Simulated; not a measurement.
# The substitutional impurity C_N in GaN (P6_3mc) at charge +1, part 2 of 2

How does the lattice of GaN (P6_3mc) respond to C_N at charge +1, and which states lie at the filling edge? The model is a cell of 128 host atoms with 1 N taken out and 1 C put in.

Plane-wave PAW DFT, PBEsol and HSE06 form with 0.31 exact exchange; relaxation and single points of a defect supercell at fixed charge in a uniform background.

So far. Step 3 (Single point): Under PBEsol at the first k-point of a 2×2×2 shifted mesh, the highest filled state is spin up, spread over 27 of 128 atoms, and the lowest empty one, 0.08 eV above it, is spin down, spread over 13 of 128 atoms. Step 5 (Single point): Under HSE06 form with 0.31 exact exchange at the zone centre alone, the highest filled state is spin down, spread over 66 of 128 atoms, and the lowest empty one, 1.26 eV above it, is spin down, spread over 5 of 128 atoms.

In doubt: the hybrid run may have settled on a false gap or state (step 5), so the values of those runs are not to be relied on.

**5. Single point (continued)**

Spin density in the ab plane at fractional z = 0.500, through the centre, with atoms of Ga and N and C within 0.45 Å of it.

Ten even steps from '0' (-0.01 e/Å³) to '9' (0.46 e/Å³), each cell a mean:
```
0000000000000000000000000000000000000000000
0000000000000000000000000000000000000000000
0000000000000000000000000000000000000000000
0000000000000000000000000000000000000000000
0000000000000000000000000000000000000000000
0000000000000000000000000000000000000000000
0000000000000000000000000000000000000000000
0000000000000000000000000000000000000000000
0000000000000000000000000000000000000000000
0000000000000000000000000000000000000000000
0000000000000000000000000000000000000000000
0000000000000000000000000000000000000000000
0000000000000000000000000000000000000000000
0000000000000000000001341000000000000000000
0000000000000000000002697310000000000000000
0000000000000000000000048520000000000000000
0000000000000000000000001100000000000000000
0000000000000000000000000000000000000000000
0000000000000000000000000000000000000000000
0000000000000000000000000000000000000000000
0000000000000000000000000000000000000000000
0000000000000000000000000000000000000000000
0000000000000000000000000000000000000000000
0000000000000000000000000000000000000000000
```
Columns run along a (15.1 Å), rows up along b (15.1 Å). Atoms in or near the plane, at fractional coordinates: Ga at (0.21, 0.04), Ga at (0.45, 0.29), Ga at (0.17, 0.33), Ga at (0.42, 0.08), N at (0.05, 0.39), N at (0.30, 0.13), N at (0.01, 0.18), N at (0.26, 0.43), Ga at (0.21, 0.54), Ga at (0.46, 0.79), Ga at (0.17, 0.83), Ga at (0.42, 0.58), N at (0.05, 0.89), N at (0.30, 0.64) and more.

**6. Single point**

The energy is taken again at one point at (¼, ¼, ¼), on the same structure.

The sampling is now one point at (¼, ¼, ¼).

qp1_M2.hybq/input.yaml reads:

```yaml
crystal:
  checkpoint: "../qp1_M2.hrelax.run"
  host: checkpoint
total_charge: 1
basis:
  ecutwfc: 420
  xc_grid: 2
hamiltonian:
  xc: { preset: hse06, exx: 0.31 }
kpoints:
  mp_grid: { grid: [1, 1, 1], shift: [0.25, 0.25, 0.25] }
magnetization:
  spin_polarized: true
  initial_magnetization: 2
  spin_locking: { lock_magnetization: hard }
scf:
  occupations: { method: fixed }
  max_iter: 80
output:
  forces: true
  charged_corrections:
    epsilon: [5.84, 5.84, 6.02]
    static_epsilon: [10.09, 10.09, 11.2]
    defect_position: [0.552361, 0.385695, 0.5]
  eigenvalues: true
checkpoint:
  read: "../qp1_M2.hrelax.run"
  write: "../qp1_M2.hybq.run"
  compress: false
  write_wavefunctions: false
  write_every: 100000
```

Run with:

```sh
> dft run input.yaml --threads 10 --pin off --max-ram 65945MiB --backend cuda --events-out ev --progress --plain --runs-dir out
```

It took 87 s on 1 × NVIDIA H100 80GB HBM3 with 10 threads of AMD EPYC 7R13 (Zen 3), shared host; peak memory 6.9 GiB; 4.9 min of CPU time.

Under HSE06 form with 0.31 exact exchange at one point at (¼, ¼, ¼) the largest force component on this structure is 0.24 eV/Å, so it isn't at rest in these settings. Filled and empty levels lie 1.29 eV apart.

The largest moments in the atoms' spheres: C90 0.73, N107 0.09, N11 0.09, N92 0.06, N73 0.06, N121 0.05 μB.

From the caveats of place-levels on the HSE06 form with 0.31 exact exchange run of this state at one point at (¼, ¼, ¼), each cut to its opening words:

- charge +1 (2 μB): how wide its charge is, is not read beside other atoms or cores, and a band state would take no correction
- charge +1 (2 μB): flagged: stability check not made

**7. Outcome**

```
charge                                                                                             : +1
total moment                                                                                       : 2.00 μB, locked in the input
energy gained in the first finished relaxation of this state as set up                             : 3.02 eV, from the randomly displaced start
largest displacement from the ideal sites (HSE06 form with 0.31 exact exchange)                    : 0.12 Å, counted against the far atoms
neighbours of C90 (HSE06 form with 0.31 exact exchange)                                            : Ga 1.97, Ga 2.08, Ga 2.09, Ga 2.09, N 3.14, N 3.15, N 3.15, N 3.18, N 3.18, N 3.18, N 3.18, N 3.18, N 3.18 Å
correction by place-levels, image charge and alignment (HSE06 form with 0.31 exact exchange)       : 0.16 eV
move of C90 off its site                                                                           : 0.08 Å
highest filled state at the first k-point (PBEsol, 2×2×2 shifted mesh)                             : spin up, spread over 27 of 128 atoms
lowest empty state at the first k-point (PBEsol, 2×2×2 shifted mesh)                               : 0.08 eV above it, spin down, spread over 13 of 128 atoms
largest moment in an atom's sphere (PBEsol, 2×2×2 shifted mesh)                                    : 0.33 μB on C90, 0.0 Å from the centre
highest filled state at the first k-point (HSE06 form with 0.31 exact exchange, zone centre alone) : spin down, spread over 66 of 128 atoms
lowest empty state at the first k-point (HSE06 form with 0.31 exact exchange, zone centre alone)   : 1.26 eV above it, spin down, spread over 5 of 128 atoms
largest moment in an atom's sphere (HSE06 form with 0.31 exact exchange, zone centre alone)        : 0.71 μB on C90, 0.1 Å from the centre
largest contact hyperfine coupling (HSE06 form with 0.31 exact exchange, zone centre alone)        : -110 MHz (69Ga, Ga8)
largest moment in an atom's sphere (HSE06 form with 0.31 exact exchange, one point at (¼, ¼, ¼))   : 0.73 μB on C90, 0.1 Å from the centre
```

What this shows: At charge +1 the cell relaxes by 3.02 eV from its start (a figure that depends in part on that start) in its first finished relaxation; after the last one (HSE06 form with 0.31 exact exchange) atoms stand up to 0.12 Å from the ideal sites; at the first k-point (PBEsol, 2×2×2 shifted mesh) the highest filled state is spread over 27 of 128 atoms and the lowest empty one lies 0.08 eV above it. place-levels (HSE06 form with 0.31 exact exchange) holds charge +1 at 2 μB (lowest) and 0 μB (0.32 eV over the lowest), and puts (+1/0) at 0.17 eV above the valence top, with a gap of 3.50 eV. The energy fell by 3.024 eV from the randomly displaced start; against the sites as typed, Ga117 ends farthest off, by 0.05 Å. Under PBEsol at a 2×2×2 shifted mesh the largest force component on this structure is 0.31 eV/Å, so it isn't at rest in these settings. Under PBEsol at a 2×2×2 shifted mesh, the place-levels run that reads this state adds a band-filling term of -0.09 eV, which it does where it finds carriers beyond a band edge of the host. Under HSE06 form with 0.31 exact exchange, first to last step the energy falls by 0.273 eV; the largest move, 0.11 Å, is that of Ga86. What this leaves open (HSE06 form with 0.31 exact exchange results): sampling at the zone centre alone can move energies of charged and open-shell states by tenths of an eV or more in cells of this size.

[Logs are printed without paths, hosts, clocks, repeated set-up lines and the standing remarks that a program may print on its own settings, such as how far it seeks lower states.]

[Hosts, paths, dates, database ids (printed as entryN), source tags and the programs' standing remarks are cut or masked in the printed files.]

[A defect's name tells the site on which it was built; relaxed atoms can leave that site.]

[For some hosts the program warned that the k-mesh of the response run may be too coarse for force constants and the static dielectric constant; such warnings are not shown here.]
